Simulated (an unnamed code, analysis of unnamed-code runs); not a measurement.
# C_N (−1) in a 96-atom cell of AlN (P6_3mc)

Aim: the structure, spin and electronic states of C_N in AlN (P6_3mc) with charge −1. The model is a cell of 96 host atoms with 1 N taken out and 1 C put in.

Method: plane-wave PAW DFT, LDA; relaxation and single points of a defect supercell at fixed charge in a uniform background, in the unnamed code.

## (1) Starting point

The cell holds 96 atoms: 48 Al, 47 N and 1 C. Its edges and angles: a = 10.700 Å, b = 10.700 Å, c = 9.887 Å, α = 90.0°, β = 90.0°, γ = 120.0°. It derives from AlN (space group P6_3mc). Nearest the centre at fractional (0.500, 0.667, 0.439): C82 at 0.00 Å, Al77 at 1.88 Å, Al30 at 1.88 Å, Al76 at 1.88 Å, Al73 at 1.89 Å, N80 at 3.05 Å, N33 at 3.05 Å, N92 at 3.05 Å. The cell carries charge −1.

Known beforehand: the electronic dielectric constant, (4.50, 4.50, 4.73), and the static one, (8.21, 8.21, 9.77), from a response run on this crystal (DFPT, PBEsol) at that run's own cell.

The cell's shortest repeat is 9.9 Å.

## (2) Geometry, LDA

Random displacements of about 0.05 Å break the site symmetry at the start, so that the relaxation can reach a distorted minimum if there is one. Forces are taken at the zone centre alone. The cell holds 1 electron more than the neutral one, with a uniform background that keeps it neutral on the whole.

Contents of qm1.relax_smeared/input.yaml:

```yaml
crystal:
  lattice:
    - [4.63315671, 2.67495427, 0.0]
    - [-4.63315671, 2.67495427, 0.0]
    - [0.0, 0.0, 4.94327145]
  atoms:
    - { symbol: Al, position: [0.0, 0.33333333, 0.49700755] }
    - { symbol: Al, position: [0.33333333, 0.0, 0.49700755] }
    - { symbol: Al, position: [0.66666667, 0.66666667, 0.49700755] }
    - { symbol: Al, position: [0.0, 0.66666667, 0.99700755] }
    - { symbol: Al, position: [0.33333333, 0.33333333, 0.99700755] }
    - { symbol: Al, position: [0.66666667, 0.0, 0.99700755] }
    - { symbol: "N", position: [0.0, 0.66666667, 0.37899245] }
    - { symbol: "N", position: [0.33333333, 0.33333333, 0.37899245] }
    - { symbol: "N", position: [0.66666667, 0.0, 0.37899245] }
    - { symbol: "N", position: [0.0, 0.33333333, 0.87899245] }
    - { symbol: "N", position: [0.33333333, 0.0, 0.87899245] }
    - { symbol: "N", position: [0.66666667, 0.66666667, 0.87899245] }
  supercell: [2, 2, 2]
  defects: [{ substitution: { at: 81, symbol: C } }]
total_charge: -1
basis:
  ecutwfc: 420
  xc_grid: 2
hamiltonian:
  xc: lda
kpoints:
  mp_grid: { grid: [1, 1, 1] }
scf:
  occupations: { method: fermi_dirac, width: 0.01 }
  max_iter: 60
output:
  forces: true
  charged_corrections: { epsilon: [4.5, 4.5, 4.73], static_epsilon: [8.21, 8.21, 9.77] }
relax:
  f_tol: 0.01
  max_steps: 80
  random_displacement: { amplitude: 0.05, seed: 8 }
checkpoint:
  write: "../qm1.relax_smeared.run"
  compress: false
  write_wavefunctions: true
  write_every: 100000
```

Run with:

```bash
dft run input.yaml --threads 4 --pin off --max-ram 7536MiB --backend cpu --events-out ev --progress --plain --runs-dir out
```

Numbers of over 12 decimals in the logs are rounded to 6 here.

Output:

```text
[... repeated set-up lines and file paths are left out, and long positions are rounded to six places ...]
Engine: dft, x86_64-unknown-linux-gnu
Pseudopotentials: kind: paw
Pseudopotential: Al, paw, valence charge 3, recommended cutoff 420 eV (normal), Al.paw
Pseudopotential: N, paw, valence charge 5, recommended cutoff 420 eV (normal), N.paw
Pseudopotential: C, paw, valence charge 4, recommended cutoff 420 eV (normal), C.paw
Functional definition: SPW92
  exchange = slater_x
  correlation = pw_c
Crystal: 96 atoms, lattice volume = 980.230 Å³
Basis set: ecut = 420 eV, 19239 PW (Γ), exchange–correlation on 144×144×144 points (8 copies of the dense FFT grid, shifted against one another)
Bands: 288, of which v1, the nominal top of the filled ones, is band 192 counted from 1 (191 counted from 0)
Symmetry: 1 space group operations
k-points: 1
Non-local potential: Al, projectors of the file, l = 0: 2, l = 1: 2, l = 2: 1
Non-local potential: N, projectors of the file, l = 0: 2, l = 1: 2, l = 2: 1
Non-local potential: C, projectors of the file, l = 0: 2, l = 1: 2, l = 2: 1
PAW form: soft (Blöchl's): semilocal exchange-correlation on the pseudo side does not see the compensation charge
PAW frozen core: Al, regenerated for the run's functional, and the local potential with it (the file was generated under x = pbe(κ = 0.804, μ = 0.219515), c = pbe(β = 0.066725))
PAW frozen core: N, regenerated for the run's functional, and the local potential with it (the file was generated under x = pbe(κ = 0.804, μ = 0.219515), c = pbe(β = 0.066725))
PAW frozen core: C, regenerated for the run's functional, and the local potential with it (the file was generated under x = pbe(κ = 0.804, μ = 0.219515), c = pbe(β = 0.066725))
PAW one-centre angular grid: Al, 110 points (default); XC on 64 Gauss nodes
PAW one-centre angular grid: N, 110 points (default); XC on 64 Gauss nodes
PAW one-centre angular grid: C, 110 points (default); XC on 64 Gauss nodes
Initial density: superposition of atomic densities (neutral atoms scaled as one to the charged cell's electrons: chi_scale 0, normalization atom), corrected by the library's trained network
Initial wavefunctions: pseudopotential atomic-orbital guess
Functional: x = slater, c = lda
SCF iter   1: F=—  HF=-42566.328977 eV  |F-HF|=—  |Δ(HF+E_count)|=         —  Δρ=1.20e-2  dr2=1.74e0  ethr=1.77e-3  ⟨swp⟩=6.0  Hψ=1323  notcnv=0  defer=40
preconditioner: auto → Resta (q_TF=auto, 2.334 Å⁻¹)  ε∞=4.2  [insulator: Δε(μ)=3.372 eV  Ē_g=12.995 eV  σ=0.010 eV  W_gap=1.00  n_scr=198 (ndim 8)  ℏωp=23.2 eV  f_vac=0.000  D(μ)=0.00/eV (n_scr^D=0)  ε∞_Penn≈4.2]
SCF iter   2: F=—  HF=-42565.815838 eV  |F-HF|=—  |Δ(HF+E_count)|=   5.13e-1  Δρ=3.48e-3  dr2=8.88e-2  ethr=4.53e-4  ⟨swp⟩=3.0  Hψ=463  notcnv=0  defer=87
SCF iter   3: F=—  HF=-42565.789626 eV  |F-HF|=—  |Δ(HF+E_count)|=   2.62e-2  Δρ=1.63e-3  dr2=2.19e-2  ethr=2.31e-5  ⟨swp⟩=2.0  Hψ=355  notcnv=0  defer=87
SCF iter   4: F=—  HF=-42565.781229 eV  |F-HF|=—  |Δ(HF+E_count)|=   8.40e-3  Δρ=2.22e-4  dr2=4.34e-4  ethr=5.71e-6  ⟨swp⟩=3.0  Hψ=401  notcnv=0  defer=87
SCF iter   5: F=—  HF=-42565.782123 eV  |F-HF|=—  |Δ(HF+E_count)|=   8.94e-4  Δρ=1.13e-4  dr2=1.37e-4  ethr=1.13e-7  ⟨swp⟩=2.0  Hψ=433  notcnv=0  defer=87
SCF iter   6: F=—  HF=-42565.782091 eV  |F-HF|=—  |Δ(HF+E_count)|=   3.23e-5  Δρ=2.47e-5  dr2=5.36e-6  ethr=3.57e-8  ⟨swp⟩=2.0  Hψ=384  notcnv=0  defer=87
SCF iter   7: F=-42565.782090 eV  HF=-42565.782090 eV  |F-HF|=3.75e-7  |Δ(HF+E_count)|=   9.83e-7  Δρ=8.33e-6  dr2=6.51e-7  ethr=6.51e-10  ⟨swp⟩=4.0  Hψ=759  notcnv=0
SCF 1 converged in 7 iterations: F = -42565.782090 eV  dr2 = 6.51e-7
  greatest PAW one-centre occupation: 0.785 electrons in one spin orbital (limit 2), on the N atom at site 31 (counted from 0), in its partial waves of l = 0
relax step   1: F+E_penalty+E_count = -42565.78208954 eV  Δ(F+E_penalty+E_count) = +0.000e0 eV  max|allowed force component| = 1.809e0 eV/Å  Δτ_max = 0.0000 Å  (7 SCF iters, dr2 threshold 2.50e-6 eV, accepted)
[... the SCF cycles and remarks between the steps are left out from here to the last step ...]
relax step   2: F+E_penalty+E_count = -42567.85262304 eV  Δ(F+E_penalty+E_count) = -2.071e0 eV  max|allowed force component| = 1.135e0 eV/Å  Δτ_max = 0.0880 Å  (6 SCF iters, dr2 threshold 1.00e-4 eV, accepted)
relax step   3: F+E_penalty+E_count = -42568.77674824 eV  Δ(F+E_penalty+E_count) = -9.241e-1 eV  max|allowed force component| = 5.918e-2 eV/Å  Δτ_max = 0.0460 Å  (6 SCF iters, dr2 threshold 8.05e-5 eV, accepted)
relax step   4: F+E_penalty+E_count = -42568.77772223 eV  Δ(F+E_penalty+E_count) = -9.740e-4 eV  max|allowed force component| = 7.065e-3 eV/Å  Δτ_max = 0.0044 Å  (5 SCF iters, dr2 threshold 2.19e-7 eV, accepted)
iter 1 solved again at ethr=4.14e-11 eV; its pass at ethr=3.10e-3 eV (dr2=1.59e-7 eV) is discarded
SCF iter   1: F=—  HF=-42568.777722 eV  |F-HF|=—  |Δ(HF+E_count)|=         —  Δρ=3.84e-6  dr2=1.59e-7  ethr=4.14e-11  ⟨swp⟩=1.0  Hψ=802  notcnv=0  defer=87
SCF iter   2: F=-42568.777722 eV  HF=-42568.777722 eV  |F-HF|=7.55e-9  |Δ(HF+E_count)|=   3.21e-8  Δρ=1.38e-6  dr2=2.15e-8  ethr=2.60e-11  ⟨swp⟩=2.0  Hψ=830  notcnv=0
SCF 5 converged in 2 iterations: F = -42568.777722 eV  dr2 = 2.15e-8
relax step   5: F+E_penalty+E_count = -42568.77772230 eV  Δ(F+E_penalty+E_count) = -7.495e-8 eV  max|allowed force component| = 7.196e-3 eV/Å  Δτ_max = 0.0000 Å  (2 SCF iters, accepted)
NSCF: frozen V_eff on 1 k-points
the band table was solved once a step of the walk had ended and its energy, with any forces and stress, was formed, with the checks that follow a solve (1446 applications of the Hamiltonian). They found nothing against the state; [...]
SCF converged after 2 iterations
Free energy (F): -42568.777722 eV
Harris-Foulkes:  -42568.777722 eV  (|F-HF|=7.55e-9)
Internal energy: -42568.777722 eV  (E = F + TS)
E sigma→0 (E₀):  -42568.777722 eV
Fermi energy:    9.705079 eV
--- Per-component energies (eV) ---
  E_band       = 723.412160
  E_kinetic    = 7648.952715
  E_local      = -10586.496164  (includes V_loc(G=0)·N_el)
  E_nonlocal   = 2751.926367
  E_hartree    = 3632.144030
  E_xc         = -4839.590488
  E_vxc        = -5176.335430  (∫ρ·V_xc dr)
  E_paw        = -26957.273049  (= ΣΔE_a)
  E_vpaw       = -1178.927622  (= ΣTr[D̂ρ^β])
  E_aug_tail   = 0.004297  (compensation charges beyond the density's cutoff)
  E_ewald      = -14224.944725
  E_core_change = 6.499296  (= ΣΔE_core)
  E_smearing   = -0.000000  (= −TS)
  E_closure    = 0.000000  (closes the sum)
  E_deformation_potential = -17.580384  (in the stress; not in F)
  Σ components = -42568.777722   (vs F -42568.777722, Δ=0.00e0)
--- Forces (eV/Å), atoms counted from 1 ---
  atom   1  Al     0.00045999     0.00024907    -0.00128065
  atom   2  Al     0.00058016     0.00004558    -0.00098379
  [... 27 atoms left out ...]
  atom  30  Al     0.00044325    -0.00719602     0.00440569
  [... 2 atoms left out ...]
  atom  33  N     -0.00007583    -0.00056232    -0.00096854
  [... 11 atoms left out ...]
  atom  45  N      0.00031946    -0.00100014     0.00118344
  [... 27 atoms left out ...]
  atom  73  Al     0.00009283     0.00074172    -0.00624942
  [... 2 atoms left out ...]
  atom  76  Al    -0.00555408     0.00244839     0.00407040
  atom  77  Al     0.00551983     0.00438749     0.00455238
  [... 1 atom left out ...]
  atom  79  N     -0.00191398     0.00139306    -0.00083324
  [... 2 atoms left out ...]
  atom  82  C     -0.00045487     0.00062397     0.00038950
  [... 8 atoms left out ...]
  atom  91  N     -0.00028985     0.00138413     0.00037401
  atom  92  N      0.00107607    -0.00028106     0.00104961
  [... 4 atoms left out ...]
  max |Σ_I F_I| component: 1.89e-5 eV/Å
--- Charged-cell corrections in eV (Makov–Payne, q = -1.000 e, ε = [8.210, 8.210, 9.770]) ---
  F (periodic)     = -42568.777722  (uncorrected; the corrections below are reported, never added to it)
  E_corr1          = +0.237661  (monopole, q²α_M/2ε̄L, of the cell on which ε is isotropic)
  F Makov-Payne    = -42568.540061  (F + E_corr1; no measured alignment; for a localised charge, not one spread in a band: unchecked)
  no potential alignment in this run, which stands beside a crystal: run the host's input off dft write-host-input, and read the two finished runs by dft place-levels (neither reads a slab, a wire or a sheet, whose cell leaves a vacuum)
--- Band table (eV) ---
  k-point 0: bands = ["-8.0838", "-7.1660", "-7.1507", "-7.1285", [... 280 left out ...] "17.4373", "17.4689", "17.8015", "17.9229"]
--- Relaxed structure (5 steps of the walk, 5 accepted, 0 SCFs on fresh bases) ---
  F+E_penalty+E_count = -42568.77772230 eV   max|allowed force component| = 7.196e-3 eV/Å
  atoms:
    - { symbol: Al, position: [-0.000677, 0.166532, 0.249235] }
    - { symbol: Al, position: [0.166483, 0.000357, 0.249086] }
    [... 27 atoms left out ...]
    - { symbol: Al, position: [0.332504, 0.499705, 0.499093] }
    [... 2 atoms left out ...]
    - { symbol: N, position: [0.332012, 0.499217, 0.185457] }
    [... 11 atoms left out ...]
    - { symbol: N, position: [0.329663, 0.496876, 0.692317] }
    [... 27 atoms left out ...]
    - { symbol: Al, position: [0.499811, 0.667015, 0.250273] }
    [... 2 atoms left out ...]
    - { symbol: Al, position: [0.499823, 0.834346, 0.499090] }
    - { symbol: Al, position: [0.667137, 0.667021, 0.499089] }
    [... 1 atom left out ...]
    - { symbol: N, position: [0.499817, 0.834814, 0.185464] }
    [... 2 atoms left out ...]
    - { symbol: C, position: [0.499818, 0.667020, 0.442452] }
    [... 8 atoms left out ...]
    - { symbol: N, position: [0.499813, 0.837172, 0.692317] }
    - { symbol: N, position: [0.669966, 0.667034, 0.692314] }
    [... 4 atoms left out ...]
```

The job ended after 9.8 s (4 threads of AMD EPYC 9R45, shared host; peak memory 1.1 GiB).

Step by step:

| step | energy less that of the first step (eV) | largest force component (eV/Å) |
| --- | --- | --- |
| 1 | 0.0000 | 1.8087 |
| 2 | -2.0705 | 1.1349 |
| 3 | -2.9947 | 0.0592 |
| 4 | -2.9956 | 0.0071 |
| 5 | -2.9956 | 0.0072 |

The atoms that moved most (Å, from the sites as typed, ahead of the random displacement, the mean shift of all atoms taken out):

| atom | dx | dy | dz | length |
| --- | --- | --- | --- | --- |
| Al85 | 0.000 | 0.000 | -0.078 | 0.078 |
| N45 | 0.000 | -0.037 | 0.027 | 0.046 |
| N91 | -0.032 | 0.019 | 0.027 | 0.046 |
| N92 | 0.032 | 0.019 | 0.027 | 0.046 |
| N94 | 0.000 | 0.000 | -0.044 | 0.044 |
| N33 | 0.000 | -0.012 | -0.041 | 0.043 |
| N80 | 0.010 | 0.006 | -0.041 | 0.043 |
| N79 | -0.010 | 0.006 | -0.041 | 0.043 |

The largest force component ends at 0.0072 eV/Å, within the tolerance of 0.01 eV/Å. The energy fell by 3.00 eV, counted from the randomly displaced start.

Neighbours of C82 at the end:

| atom | distance (Å) |
| --- | --- |
| Al30 | 1.876 |
| Al77 | 1.876 |
| Al76 | 1.876 |
| Al73 | 1.900 |
| Al85 | 2.949 |
| N92 | 3.069 |
| N45 | 3.069 |
| N91 | 3.069 |
| N79 | 3.111 |
| N80 | 3.111 |
| N33 | 3.111 |
| N35 | 3.123 |
| N83 | 3.123 |
| N59 | 3.123 |
| N12 | 3.123 |
| N36 | 3.123 |

(Part 1 of 2 ends here.)

[Logs are printed without paths, hosts, clocks, repeated set-up lines and the standing remarks that a program may print on its own settings, such as how far it seeks lower states.]

[Hosts, paths, dates, database ids (printed as entryN), source tags and the programs' standing remarks are cut or masked in the printed files.]

[A defect's name tells the site on which it was built; relaxed atoms can leave that site.]

[For some hosts the program warned that the k-mesh of the response run may be too coarse for force constants and the static dielectric constant; such warnings are not shown here.]
